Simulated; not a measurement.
**Charge state −1 of S_Cd in CdS (F-43m)**

Aim: the structure, spin and electronic states of S_Cd in CdS (F-43m) with charge −1. The model is a cell of 54 host atoms with 1 Cd taken out and 1 S put in.

Main program and level: unnamed code; plane-wave PAW DFT, r2SCAN; relaxation and single points of a defect supercell at fixed charge in a uniform background.

## 1. Starting point

The cell holds 54 atoms: 26 Cd and 28 S. Its edges and angles: a = 12.471 Å, b = 12.471 Å, c = 12.471 Å, α = 60.0°, β = 60.0°, γ = 60.0°. It derives from CdS (space group F-43m). Nearest the centre at fractional (0.667, 0.333, 0.667): S47 at 0.00 Å, S40 at 2.55 Å, S22 at 2.55 Å, S28 at 2.55 Å, S24 at 2.55 Å, Cd45 at 4.16 Å, Cd37 at 4.16 Å, Cd51 at 4.16 Å. The cell carries charge −1.

Known beforehand: the electronic dielectric constant, 6.49, and the static one, 10.34, computed on the host (DFPT, PBEsol, on the r2SCAN cell), and a cell off the functional's own equilibrium shifts the ionic part.

The cell's shortest repeat is 12.5 Å.

Spin is on, and the cell's moment is fixed at 1 μB.

## 2. Geometry, r2SCAN

Each atom starts 0.05 Å or so off its site in a random direction: a symmetric start keeps its symmetry, and would miss off-centre moves and Jahn–Teller distortions. Forces are taken at one point at (¼, ¼, ¼). The cell holds 1 electron more than the neutral one, with a uniform background that keeps it neutral on the whole. The electron count is odd, so at least one spin is unpaired; this run locks the moment at 1 μB.

File qm1_M1.relax/input.yaml:

```yaml
crystal:
  lattice:
    - [0.0, 8.81802939, 8.81802939]
    - [8.81802939, 0.0, 8.81802939]
    - [8.81802939, 8.81802939, 0.0]
  atoms:
    - { symbol: Cd, position: [0.0, 0.0, 0.0] }
    - { symbol: S, position: [0.25, 0.25, 0.25] }
    - { symbol: Cd, position: [0.0, 0.0, 0.33333333] }
    - { symbol: S, position: [0.25, 0.25, 0.58333333] }
    - { symbol: Cd, position: [0.0, 0.0, 0.66666667] }
    - { symbol: S, position: [0.25, 0.25, 0.91666667] }
    - { symbol: Cd, position: [0.0, 0.33333333, 0.0] }
    - { symbol: S, position: [0.25, 0.58333333, 0.25] }
    - { symbol: Cd, position: [0.0, 0.33333333, 0.33333333] }
    - { symbol: S, position: [0.25, 0.58333333, 0.58333333] }
    - { symbol: Cd, position: [0.0, 0.33333333, 0.66666667] }
    - { symbol: S, position: [0.25, 0.58333333, 0.91666667] }
    - { symbol: Cd, position: [0.0, 0.66666667, 0.0] }
    - { symbol: S, position: [0.25, 0.91666667, 0.25] }
    - { symbol: Cd, position: [0.0, 0.66666667, 0.33333333] }
    - { symbol: S, position: [0.25, 0.91666667, 0.58333333] }
    - { symbol: Cd, position: [0.0, 0.66666667, 0.66666667] }
    - { symbol: S, position: [0.25, 0.91666667, 0.91666667] }
    - { symbol: Cd, position: [0.33333333, 0.0, 0.0] }
    - { symbol: S, position: [0.58333333, 0.25, 0.25] }
    - { symbol: Cd, position: [0.33333333, 0.0, 0.33333333] }
    - { symbol: S, position: [0.58333333, 0.25, 0.58333333] }
    - { symbol: Cd, position: [0.33333333, 0.0, 0.66666667] }
    - { symbol: S, position: [0.58333333, 0.25, 0.91666667] }
    - { symbol: Cd, position: [0.33333333, 0.33333333, 0.0] }
    - { symbol: S, position: [0.58333333, 0.58333333, 0.25] }
    - { symbol: Cd, position: [0.33333333, 0.33333333, 0.33333333] }
    - { symbol: S, position: [0.58333333, 0.58333333, 0.58333333] }
    - { symbol: Cd, position: [0.33333333, 0.33333333, 0.66666667] }
    - { symbol: S, position: [0.58333333, 0.58333333, 0.91666667] }
    - { symbol: Cd, position: [0.33333333, 0.66666667, 0.0] }
    - { symbol: S, position: [0.58333333, 0.91666667, 0.25] }
    - { symbol: Cd, position: [0.33333333, 0.66666667, 0.33333333] }
    - { symbol: S, position: [0.58333333, 0.91666667, 0.58333333] }
    - { symbol: Cd, position: [0.33333333, 0.66666667, 0.66666667] }
    - { symbol: S, position: [0.58333333, 0.91666667, 0.91666667] }
    - { symbol: Cd, position: [0.66666667, 0.0, 0.0] }
    - { symbol: S, position: [0.91666667, 0.25, 0.25] }
    - { symbol: Cd, position: [0.66666667, 0.0, 0.33333333] }
    - { symbol: S, position: [0.91666667, 0.25, 0.58333333] }
    - { symbol: Cd, position: [0.66666667, 0.0, 0.66666667] }
    - { symbol: S, position: [0.91666667, 0.25, 0.91666667] }
    - { symbol: Cd, position: [0.66666667, 0.33333333, 0.0] }
    - { symbol: S, position: [0.91666667, 0.58333333, 0.25] }
    - { symbol: Cd, position: [0.66666667, 0.33333333, 0.33333333] }
    - { symbol: S, position: [0.91666667, 0.58333333, 0.58333333] }
    - { symbol: S, position: [0.66666667, 0.33333333, 0.66666667] }
    - { symbol: S, position: [0.91666667, 0.58333333, 0.91666667] }
    - { symbol: Cd, position: [0.66666667, 0.66666667, 0.0] }
    - { symbol: S, position: [0.91666667, 0.91666667, 0.25] }
    - { symbol: Cd, position: [0.66666667, 0.66666667, 0.33333333] }
    - { symbol: S, position: [0.91666667, 0.91666667, 0.58333333] }
    - { symbol: Cd, position: [0.66666667, 0.66666667, 0.66666667] }
    - { symbol: S, position: [0.91666667, 0.91666667, 0.91666667] }
  host:
    repeats: [3, 3, 3]
    atoms:
      - { symbol: Cd, position: [0.0, 0.0, 0.0] }
      - { symbol: S, position: [0.75, 0.75, 0.75] }
total_charge: -1
basis:
  ecutwfc: 500
  xc_grid: 2
hamiltonian:
  xc: r2scan
  pseudopotentials: { kind: paw, paw: { folder: soft_1 } }
kpoints:
  mp_grid: { grid: [1, 1, 1], shift: [0.25, 0.25, 0.25] }
magnetization:
  spin_polarized: true
  initial_magnetization: 1
  spin_locking: { lock_magnetization: hard }
scf:
  occupations: { method: fixed }
  max_iter: 100
output:
  forces: true
  charged_corrections:
    epsilon: 6.49
    static_epsilon: 10.34
    defect_position: [0.666667, 0.333333, 0.666667]
relax:
  f_tol: 0.02
  max_steps: 80
  random_displacement: { amplitude: 0.05, seed: 2304 }
checkpoint:
  write: "../qm1_M1.relax.run"
  compress: false
  write_wavefunctions: true
  write_every: 100000
```

Launch:

```
dft run input.yaml --threads 5 --pin off --max-ram 37683MiB --backend cuda --events-out ev --progress --plain --runs-dir out
```

Numbers of over 12 decimals in the logs are rounded to 6 here.

Log:

```text
[... repeated set-up lines and file paths are left out, and long positions are rounded to six places ...]
Warning: This run holds its total moment fixed (magnetization.spin_locking.lock_magnetization: hard) and mixes its density by anderson or broyden (scf.mixing.algorithm, typed or taken by auto). [...]
Engine: dft, x86_64-unknown-linux-gnu
Pseudopotentials: kind: paw
Pseudopotential: Cd, paw, valence charge 20, recommended cutoff 500 eV (meta_gga), soft_1/Cd.paw
Pseudopotential: S, paw, valence charge 6, recommended cutoff 500 eV (meta_gga), soft_1/S.paw
Functional definition: r2SCAN
  parameter k0 = 0.174
  parameter k1 = 0.065
  parameter a1 = 4.9479
  exchange = r2scan_x(k0 = k0, k1 = k1, a1 = a1)
  correlation = r2scan_c
device memory: the entry about to start is reckoned to put 9.9 GiB on a device that reports 63.4 GiB free
GPU FFT provider: cuFFT
GPU libraries: cuBLAS 13.8.2, cuFFT 12.4.0, cuSOLVER 12.3.4
Crystal: 54 atoms, lattice volume = 1371.338 Å³
Basis set: ecut = 500 eV, 34717 PW (Γ), exchange–correlation on 192×192×192 points (8 copies of the dense FFT grid, shifted against one another)
Bands: 414, of which v1, the nominal top of the filled ones, is band 345 counted from 1 (344 counted from 0)
Symmetry: 1 space group operations
k-points: 1
Non-local potential: Cd, projectors of the file, l = 0: 3, l = 1: 2, l = 2: 2, l = 3: 1
Non-local potential: S, projectors of the file, l = 0: 2, l = 1: 2, l = 2: 1
PAW form: soft (Blöchl's): semilocal exchange-correlation on the pseudo side does not see the compensation charge
PAW frozen core: Cd, regenerated for the run's functional (the file was generated under x = pbe(κ = 0.804, μ = 0.219515), c = pbe(β = 0.066725))
PAW frozen core: S, regenerated for the run's functional (the file was generated under x = pbe(κ = 0.804, μ = 0.219515), c = pbe(β = 0.066725))
PAW one-centre angular grid: Cd, 590 points (default); XC on 160 Gauss nodes
PAW one-centre angular grid: S, 302 points (default); XC on 160 Gauss nodes
Initial density: superposition of atomic densities (chi_scale 0.1, normalization cell, long waves kept (reshape's long-wave potential 0.32 eV rms))
Starting moments: Σ|m| = 1 μB on 54 of 54 sites
Initial wavefunctions: pseudopotential atomic-orbital guess
GPU buffer pool allocated for 884736 grid points (all kernels)
GPU transforms: local potential: pruned to the plane-wave sphere, on 90×90×90; band sums: pruned to the plane-wave sphere, on 96×96×96
Functional: x = r2scan, c = r2scan; τ floored in thin density (d = 2e-4 eV/Å³)
SCF iter   1: F=—  HF=-240367.958574 eV  |F-HF|=—  |Δ(HF+E_count)|=         —  Δρ=1.76e-2 (↑1.63e-2 ↓1.76e-2)  dr2=3.89e1  dr2_τ=1.94e-1  dr2_m=1.70e-2  M=1.000 μB ∫|m|=1.005 μB  β_m=1.20  ethr=3.10e-3  ⟨swp⟩=5.0  Hψ=2399  notcnv=0  defer=132
preconditioner: auto → Resta (q_TF=auto, 2.433 Å⁻¹)  ε∞=4.3  [insulator: Δε(μ)=0.194 eV  Ē_g=12.116 eV  n_scr=330 (ndim 8)  ℏωp=22.0 eV  f_vac=0.076  ε∞_Penn≈4.3]
spin=Collinear: Resta preconditioning applied to the charge; magnetization (m = ρ↑ − ρ↓) channel mixes plain (no charge-response kernel on spin).
SCF iter   2: F=—  HF=-240364.533633 eV  |F-HF|=—  |Δ(HF+E_count)|=    3.42e0  Δρ=1.14e-2 (↑1.14e-2 ↓1.07e-2)  dr2=5.48e0  dr2_τ=1.21e-1  dr2_m=1.38e-1  M=1.000 μB ∫|m|=1.925 μB  β_m=1.20  ethr=3.10e-3  ⟨swp⟩=3.0  Hψ=1411  notcnv=0  defer=134  κ⁻¹=1.0e0(r=1)
SCF iter   3: F=—  HF=-240365.005912 eV  |F-HF|=—  |Δ(HF+E_count)|=   4.72e-1  Δρ=7.53e-3 (↑7.53e-3 ↓7.30e-3)  dr2=2.64e0  dr2_τ=3.24e-2  dr2_m=8.18e-3  M=1.000 μB ∫|m|=2.765 μB  β_m=1.20  ethr=7.95e-4  ⟨swp⟩=3.0  Hψ=1410  notcnv=0  defer=134  κ⁻¹=3.0e-2(r=2)
SCF iter   4: F=—  HF=-240365.329816 eV  |F-HF|=—  |Δ(HF+E_count)|=   3.24e-1  Δρ=6.80e-3 (↑3.02e-3 ↓6.80e-3)  dr2=1.94e0  dr2_τ=2.20e-2  dr2_m=1.35e-1  M=1.000 μB ∫|m|=2.618 μB  β_m=1.20  ethr=3.83e-4  ⟨swp⟩=3.0  Hψ=1302  notcnv=0  defer=135  κ⁻¹=8.7e-3(r=3)
SCF iter   5: F=—  HF=-240365.458536 eV  |F-HF|=—  |Δ(HF+E_count)|=   1.29e-1  Δρ=5.02e-3 (↑2.74e-3 ↓5.02e-3)  dr2=1.41e0  dr2_τ=1.09e-2  dr2_m=4.24e-2  M=1.000 μB ∫|m|=2.494 μB  β_m=1.20  ethr=2.82e-4  ⟨swp⟩=3.0  Hψ=1301  notcnv=0  defer=131  κ⁻¹=1.4e-3(r=4)
SCF iter   6: F=—  HF=-240365.391932 eV  |F-HF|=—  |Δ(HF+E_count)|=   6.66e-2  Δρ=1.77e-3 (↑1.61e-3 ↓1.77e-3)  dr2=1.99e-1  dr2_τ=8.81e-4  dr2_m=8.32e-3  M=1.000 μB ∫|m|=2.500 μB  β_m=1.20  ethr=2.04e-4  ⟨swp⟩=4.5  Hψ=1301  notcnv=0  defer=135  κ⁻¹=4.8e-4(r=5)
SCF iter   7: F=—  HF=-240365.415478 eV  |F-HF|=—  |Δ(HF+E_count)|=   2.35e-2  Δρ=1.63e-3 (↑9.04e-4 ↓1.63e-3)  dr2=1.71e-1  dr2_τ=1.11e-3  dr2_m=8.88e-3  M=1.000 μB ∫|m|=2.515 μB  β_m=1.20  ethr=2.88e-5  ⟨swp⟩=3.0  Hψ=1300  notcnv=0  defer=135  κ⁻¹=4.4e-4(r=6)
SCF iter   8: F=—  HF=-240365.417997 eV  |F-HF|=—  |Δ(HF+E_count)|=   2.52e-3  Δρ=1.17e-3 (↑5.24e-4 ↓1.17e-3)  dr2=6.47e-2  dr2_τ=4.93e-4  dr2_m=3.59e-3  M=1.000 μB ∫|m|=2.408 μB  β_m=1.20  ethr=2.48e-5  ⟨swp⟩=4.0  Hψ=1539  notcnv=0  defer=135  κ⁻¹=3.3e-4(r=7)
SCF iter   9: F=—  HF=-240365.426402 eV  |F-HF|=—  |Δ(HF+E_count)|=   8.40e-3  Δρ=3.20e-4 (↑2.80e-4 ↓3.20e-4)  dr2=5.22e-3  dr2_τ=4.54e-5  dr2_m=1.53e-4  M=1.000 μB ∫|m|=2.425 μB  β_m=1.20  ethr=9.39e-6  ⟨swp⟩=2.5  Hψ=1186  notcnv=0  defer=135  κ⁻¹=7.1e-5(r=8)
SCF iter  10: F=—  HF=-240365.431932 eV  |F-HF|=—  |Δ(HF+E_count)|=   5.53e-3  Δρ=1.78e-4 (↑1.31e-4 ↓1.78e-4)  dr2=2.23e-3  dr2_τ=1.29e-5  dr2_m=7.31e-5  M=1.000 μB ∫|m|=2.425 μB  β_m=1.20  ethr=7.57e-7  ⟨swp⟩=3.0  Hψ=1530  notcnv=0  defer=135  κ⁻¹=5.8e-5(r=8)
SCF iter  11: F=—  HF=-240365.432196 eV  |F-HF|=—  |Δ(HF+E_count)|=   2.64e-4  Δρ=7.89e-5 (↑7.43e-5 ↓7.89e-5)  dr2=3.29e-4  dr2_τ=2.41e-6  dr2_m=9.36e-6  M=1.000 μB ∫|m|=2.431 μB  β_m=1.20  ethr=3.23e-7  ⟨swp⟩=2.0  Hψ=1185  notcnv=0  defer=135  κ⁻¹=2.0e-5(r=8)
SCF iter  12: F=—  HF=-240365.432321 eV  |F-HF|=—  |Δ(HF+E_count)|=   1.25e-4  Δρ=4.05e-5 (↑3.81e-5 ↓4.05e-5)  dr2=7.99e-5  dr2_τ=7.18e-7  dr2_m=4.14e-6  M=1.000 μB ∫|m|=2.429 μB  β_m=1.20  ethr=4.77e-8  ⟨swp⟩=3.0  Hψ=1633  notcnv=0  defer=135  κ⁻¹=1.9e-5(r=8)
SCF iter  13: F=—  HF=-240365.432370 eV  |F-HF|=—  |Δ(HF+E_count)|=   4.93e-5  Δρ=3.76e-5 (↑1.93e-5 ↓3.76e-5)  dr2=5.28e-5  dr2_τ=4.41e-7  dr2_m=4.42e-6  M=1.000 μB ∫|m|=2.428 μB  β_m=1.20  ethr=1.16e-8  ⟨swp⟩=3.0  Hψ=1662  notcnv=0  defer=135  κ⁻¹=4.1e-6(r=8)
SCF iter  14: F=—  HF=-240365.432386 eV  |F-HF|=—  |Δ(HF+E_count)|=   1.60e-5  Δρ=2.37e-5 (↑1.20e-5 ↓2.37e-5)  dr2=1.77e-5  dr2_τ=1.68e-7  dr2_m=2.26e-6  M=1.000 μB ∫|m|=2.427 μB  β_m=1.20  ethr=7.66e-9  ⟨swp⟩=3.0  Hψ=1662  notcnv=0  defer=135  κ⁻¹=1.8e-6(r=8)
[...]
SCF iter   8: F=—  HF=-240367.945580 eV  |F-HF|=—  |Δ(HF+E_count)|=   1.65e-5  Δρ=1.15e-5 (↑1.15e-5 ↓1.13e-5)  dr2=5.86e-6  dr2_τ=6.02e-8  dr2_m=1.48e-7  M=1.000 μB ∫|m|=1.180 μB  β_m=1.20  ethr=4.82e-9  ⟨swp⟩=3.0  Hψ=1483  notcnv=0  defer=122  κ⁻¹=8.3e-6(r=7)
SCF iter   9: F=—  HF=-240367.945582 eV  |F-HF|=—  |Δ(HF+E_count)|=   2.58e-6  Δρ=6.95e-6 (↑6.95e-6 ↓6.82e-6)  dr2=2.51e-6  dr2_τ=1.16e-8  dr2_m=1.94e-8  M=1.000 μB ∫|m|=1.180 μB  β_m=1.20  ethr=8.51e-10  ⟨swp⟩=2.5  Hψ=1188  notcnv=0  defer=122  κ⁻¹=2.2e-6(r=8)
SCF iter  10: F=—  HF=-240367.945583 eV  |F-HF|=—  |Δ(HF+E_count)|=   1.16e-6  Δρ=3.21e-6 (↑2.83e-6 ↓3.21e-6)  dr2=4.34e-7  dr2_τ=2.53e-9  dr2_m=1.08e-8  M=1.000 μB ∫|m|=1.180 μB  β_m=1.20  ethr=3.65e-10  ⟨swp⟩=3.0  Hψ=1483  notcnv=0  defer=122  κ⁻¹=4.4e-6(r=8)
SCF iter  11: F=—  HF=-240367.945584 eV  |F-HF|=—  |Δ(HF+E_count)|=   1.53e-7  Δρ=1.93e-6 (↑1.93e-6 ↓1.93e-6)  dr2=1.87e-7  dr2_τ=9.26e-10  dr2_m=6.31e-10  M=1.000 μB ∫|m|=1.180 μB  β_m=1.20  ethr=6.30e-11  ⟨swp⟩=3.0  Hψ=1613  notcnv=0  defer=122  κ⁻¹=3.1e-6(r=8)
SCF iter  12: F=—  HF=-240367.945584 eV  |F-HF|=—  |Δ(HF+E_count)|=   3.81e-8  Δρ=8.40e-7 (↑8.40e-7 ↓7.41e-7)  dr2=2.90e-8  dr2_τ=3.24e-10  dr2_m=1.99e-9  M=1.000 μB ∫|m|=1.180 μB  β_m=1.20  ethr=1.45e-11  ⟨swp⟩=4.0  Hψ=2463  notcnv=0  κ⁻¹=9.7e-6(r=8)
SCF iter  13: F=-240367.945584 eV  HF=-240367.945584 eV  |F-HF|=1.16e-9  |Δ(HF+E_count)|=   8.88e-9  Δρ=5.58e-7 (↑4.00e-7 ↓5.58e-7)  dr2=8.88e-9  dr2_τ=7.48e-11  dr2_m=6.05e-10  M=1.000 μB ∫|m|=1.180 μB  ethr=4.20e-12  ⟨swp⟩=4.0  Hψ=2433  notcnv=0
SCF 10 converged in 13 iterations: F = -240367.945584 eV  dr2 = 8.88e-9
relax step  10: F+E_penalty+E_count = -240367.94558361 eV  Δ(F+E_penalty+E_count) = -9.649e-3 eV  max|allowed force component| = 1.806e-2 eV/Å  Δτ_max = 0.0479 Å  (13 SCF iters, accepted)
NSCF: frozen V_eff on 1 k-points
the band table was solved once a step of the walk had ended and its energy, with any forces and stress, was formed, with the checks that follow a solve (4373 applications of the Hamiltonian). They found nothing against the state; [...]
iter 1 solved again at ethr=1.30e-12 eV; its pass at ethr=3.10e-3 eV (dr2=8.96e-9 eV) is discarded
SCF iter   1: F=—  HF=-240367.945584 eV  |F-HF|=—  |Δ(HF+E_count)|=         —  Δρ=5.58e-7 (↑4.00e-7 ↓5.58e-7)  dr2=8.88e-9  dr2_τ=7.49e-11  dr2_m=6.05e-10  M=1.000 μB ∫|m|=1.180 μB  β_m=1.20  ethr=1.30e-12  ⟨swp⟩=2.0  Hψ=2993  notcnv=0
SCF iter   2: F=-240367.945584 eV  HF=-240367.945584 eV  |F-HF|=1.51e-9  |Δ(HF+E_count)|=  3.78e-10  Δρ=4.66e-7 (↑3.19e-7 ↓4.66e-7)  dr2=6.57e-9  dr2_τ=4.02e-11  dr2_m=1.87e-10  M=1.000 μB ∫|m|=1.180 μB  ethr=1.29e-12  ⟨swp⟩=3.0  Hψ=1798  notcnv=0
SCF 11 converged in 2 iterations: F = -240367.945584 eV  dr2 = 6.57e-9
NSCF: frozen V_eff on 1 k-points
the band table was solved once a step of the walk had ended and its energy, with any forces and stress, was formed, with the checks that follow a solve (3287 applications of the Hamiltonian). They found nothing against the state; [...]
SCF converged after 2 iterations
Stability not checked: this state was not tested for a lower state beside it, because the mixer in use, unlike msr1, does not test its closes by its own steps (another_mixer; see scf.mixing.algorithm and scf.lower_state_search)
Magnetization: 1.0000 μB (345.0000 up, 344.0000 down)
Absolute magnetization: 1.1835 μB (∫|ρ↑−ρ↓|, with the PAW one-centre terms)
Spin contamination: 0.0062 ħ² per cell (⟨S²⟩ above its minimum at these occupations)
Per-site moments (μB) at R_I (Å): [(-1.708240515046792e-5, 1.048723), (0.00353656, 1.045376), (1.481631574105438e-5, 1.048416), [... 51 left out ...]
Free energy (F): -240367.945584 eV
Harris-Foulkes:  -240367.945584 eV  (|F-HF|=1.51e-9)
Internal energy: -240367.945584 eV  (E = F + TS)
E sigma→0 (E₀):  -240367.945584 eV
Fermi energy:    6.942140 (↑ 6.792622, ↓ 6.942140) eV
--- Per-component energies (eV) ---
  E_band       = -14148.899793
  E_kinetic    = 14413.639804
  E_local      = -107852.632773  (includes V_loc(G=0)·N_el)
  E_nonlocal   = 4123.405116
  E_hartree    = 49071.795858
  E_xc         = -6218.195586
  E_vxc        = -8131.517775  (∫ρ·V_xc dr)
  E_paw        = -124447.895006  (= ΣΔE_a)
  E_vpaw       = -15350.750889  (= ΣTr[D̂ρ^β])
  E_aug_tail   = 0.000345  (compensation charges beyond the density's cutoff)
  E_vtau       = 505.365185  (kinetic-family band-sum trace: ∫τ·v_τ [+ j·A + Jᵃ·Aᵃ] dr)
  E_ewald      = -69440.305991
  E_core_change = -17.757351  (= ΣΔE_core)
  E_smearing   = -0.000000  (= −TS)
  E_closure    = 0.000000  (closes the sum)
  E_deformation_potential = -12.358762  (in the stress; not in F)
  Σ components = -240367.945584   (vs F -240367.945584, Δ=0.00e0)
--- Forces (eV/Å), atoms counted from 1 ---
  atom   1  Cd    -0.00501437    -0.00550489    -0.00428477
  atom   2  S     -0.00428374     0.00616944     0.00498316
  [... 19 atoms left out ...]
  atom  22  S      0.00853742     0.00917223    -0.00466010
  [... 1 atom left out ...]
  atom  24  S     -0.00644851    -0.00825545    -0.01199928
  atom  25  Cd    -0.00859128     0.01800654     0.00182218
  [... 2 atoms left out ...]
  atom  28  S     -0.00683205    -0.00300988     0.00544065
  [... 8 atoms left out ...]
  atom  37  Cd     0.01483259    -0.00734481    -0.00148552
  [... 2 atoms left out ...]
  atom  40  S     -0.00364386    -0.00438101     0.00435485
  atom  41  Cd    -0.00139761    -0.00045652    -0.00252121
  [... 1 atom left out ...]
  atom  43  Cd     0.00981759     0.01182299    -0.00470483
  [... 3 atoms left out ...]
  atom  47  S     -0.00139647    -0.00306462     0.00387715
  [... 5 atoms left out ...]
  atom  53  Cd     0.00709042     0.00147031     0.01067393
  [... 1 atom left out ...]
  max |Σ_I F_I| component: 2.69e-3 eV/Å
--- Charged-cell corrections in eV (Makov–Payne, q = -1.000 e, ε = 10.340) ---
  F (periodic)     = -240367.945584  (uncorrected; the corrections below are reported, never added to it)
  E_corr1          = +0.181020  (monopole, q²α_M/2εL)
  F Makov-Payne    = -240367.764564  (F + E_corr1; no measured alignment; for a localised charge, not one spread in a band: unchecked)
  no potential alignment in this run, which stands beside a crystal: run the host's input off dft write-host-input, and read the two finished runs by dft place-levels (neither reads a slab, a wire or a sheet, whose cell leaves a vacuum)
--- Band table (eV) ---
  k-point 0 ↑: bands = ["-98.0509", "-98.0501", "-97.9885", "-97.9878", [... 406 left out ...] "13.7763", "13.8250", "13.8828", "13.8941"]
  k-point 0 ↓: bands = ["-98.0475", "-98.0468", "-97.9885", "-97.9878", [... 406 left out ...] "13.7819", "13.8337", "13.8917", "13.9033"]
--- Relaxed structure (10 steps of the walk, 9 accepted, 0 SCFs on fresh bases) ---
  F+E_penalty+E_count = -240367.94558361 eV   max|allowed force component| = 1.806e-2 eV/Å
  atoms:
    - { symbol: Cd, position: [-0.001665, -0.001045, -0.001732] }
    - { symbol: S, position: [0.248706, 0.249079, 0.249770] }
    [... 19 atoms left out ...]
    - { symbol: S, position: [0.588305, 0.255316, 0.586307] }
    [... 1 atom left out ...]
    - { symbol: S, position: [0.570403, 0.237668, 0.962428] }
    - { symbol: Cd, position: [0.319759, 0.335327, 0.001214] }
    [... 2 atoms left out ...]
    - { symbol: S, position: [0.585261, 0.580533, 0.578866] }
    [... 8 atoms left out ...]
    - { symbol: Cd, position: [0.667936, -0.013090, 0.001753] }
    [... 2 atoms left out ...]
    - { symbol: S, position: [0.915084, 0.251972, 0.577927] }
    - { symbol: Cd, position: [0.662537, 0.013517, 0.654146] }
    [... 1 atom left out ...]
    - { symbol: Cd, position: [0.672595, 0.339521, 0.009385] }
    [... 3 atoms left out ...]
    - { symbol: S, position: [0.663952, 0.327380, 0.764344] }
    [... 5 atoms left out ...]
    - { symbol: Cd, position: [0.664512, 0.661659, 0.662198] }
    [... 1 atom left out ...]
```

It took 29 s on 1 × NVIDIA H100 80GB HBM3 with 5 threads of AMD EPYC 7R13 (Zen 3), shared host; peak memory 3.4 GiB.

Relaxation path:

```csv
step,energy less that of the first step (eV),largest force component (eV/Å)
1,0.0000,0.7386
2,-0.7892,0.9491
3,-1.2924,2.1737
4,-1.9091,1.4933
5,-2.1947,0.8120
6,-2.3600,0.2793
7,-2.4451,0.2835
8,-2.5035,0.1504
9,-2.4669,0.2788
10,-2.5132,0.0181
```

Relaxation step 9 was tried and not accepted.

The atoms that moved most (Å, from the sites as typed, ahead of the random displacement, the mean shift of all atoms taken out):

```csv
atom,dx,dy,dz,length
S47,0.812,0.842,-0.068,1.172
S24,0.298,0.294,-0.215,0.471
Cd43,0.141,0.140,0.115,0.229
Cd41,0.012,-0.142,0.091,0.169
Cd29,-0.141,0.010,0.090,0.168
S22,0.077,0.075,0.099,0.146
Cd25,0.032,-0.104,-0.094,0.144
Cd37,-0.096,0.031,-0.096,0.140
```

The largest force component ends at 0.0181 eV/Å, within the tolerance of 0.02 eV/Å. The energy fell by 2.51 eV, counted from the randomly displaced start.

Neighbours of S47 at the end:

```csv
atom,distance (Å)
S24,2.092
S40,2.839
S28,2.855
Cd43,3.191
S22,3.401
Cd11,3.682
Cd53,3.703
Cd37,3.763
Cd25,3.788
```

Among the atoms that came to bonding distance: S24–S47 2.09 Å (from 2.55).

[end of part 1 of 2]

[Logs are printed without paths, hosts, clocks, repeated set-up lines and the standing remarks that a program may print on its own settings, such as how far it seeks lower states.]

[Hosts, paths, dates, database ids (printed as entryN), source tags and the programs' standing remarks are cut or masked in the printed files.]

[A defect's name tells the site on which it was built; relaxed atoms can leave that site.]

[For some hosts the program warned that the k-mesh of the response run may be too coarse for force constants and the static dielectric constant; such warnings are not shown here.]
